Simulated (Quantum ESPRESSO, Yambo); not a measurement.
BeTe (F-43m), treated twice.

It takes space group F-43m (No. 216, cubic). The conventional cell has a = 5.663 Å, b = 5.663 Å, c = 5.663 Å, α = 90.00°, β = 90.00°, γ = 90.00°. Nearest to Be lie 4 Te at 2.45 Å. Te has 4 Be at 2.45 Å nearest. Farther neighbours and most contacts between anions are not listed.

```cif
data_structure
_symmetry_space_group_name_H-M 'P 1'
_symmetry_Int_Tables_number 1
_cell_length_a 4.0043
_cell_length_b 4.0043
_cell_length_c 4.0043
_cell_angle_alpha 60.000
_cell_angle_beta 60.000
_cell_angle_gamma 60.000
_cell_volume 45.40
loop_
_atom_site_label
_atom_site_type_symbol
_atom_site_fract_x
_atom_site_fract_y
_atom_site_fract_z
_atom_site_occupancy
Be1 Be 0.00000 0.00000 0.00000 1
Te2 Te 0.75000 0.75000 0.75000 1
```

The cell and positions are those that the Materials Project relaxed with its own functionals (PBE, PBE+U or r2SCAN), kept fixed. Spin-orbit coupling is left out unless a run names it.

The first (Yambo, G0W0 on PBE, norm-conserving files, 4×4×4 mesh, 232 bands, screening to 231.3 eV, Godby-Needs plasmon pole) moved the gap on the mesh from 2.03 eV to 2.90 eV.

**Question.** What gap does the second give (Yambo, one-shot COHSEX on PBE, norm-conserving files, 4×4×4 mesh, 232 bands, screening to 231.3 eV, static)?

3.70 eV, that is +0.80 eV from the first. The static limit lacks the factor Z and usually overshoots.

In the one-shot COHSEX run levels were corrected at 2 k points alone, so a gap called «on the mesh» is the least over those, and an edge elsewhere would be missed.

The 4×4×4 mesh is coarse for this cell, which bears on the long-range parts of exchange and screening.

Wall times in the study that this comes from, which may hold more runs than are used here (PBE, BeTe, 2 atoms, cutoff 88 Ry), all on 4 MPI ranks of Arm Neoverse V1, shared host:

| program | run | k-mesh | bands | screening cutoff | frequencies | wall time |
| --- | --- | --- | --- | --- | --- | --- |
| Quantum ESPRESSO's pw.x | SCF | 6×6×6 | – | – | – | 6.9 s |
| Quantum ESPRESSO's pw.x | states at fixed density | 4×4×4 | 549 | – | – | 1.7 min |

Each time is that of one step. Some steps read the files of earlier runs, which need not all be listed here.

[Paths, hosts, dates, memory and timing lines, banners, echoed tables and standing remarks are left out of the program output.]

[Logs are printed without paths, hosts, clocks, repeated set-up lines and the standing remarks that a program may print on its own settings, such as how far it seeks lower states.]

[Runs of the session that timed out or met a known fault of the program may be left out.]

[Hosts, paths, dates, database ids (printed as entryN), source tags and the programs' standing remarks are cut or masked in the printed files.]

[This study's Quantum ESPRESSO runs used version 7.5.]
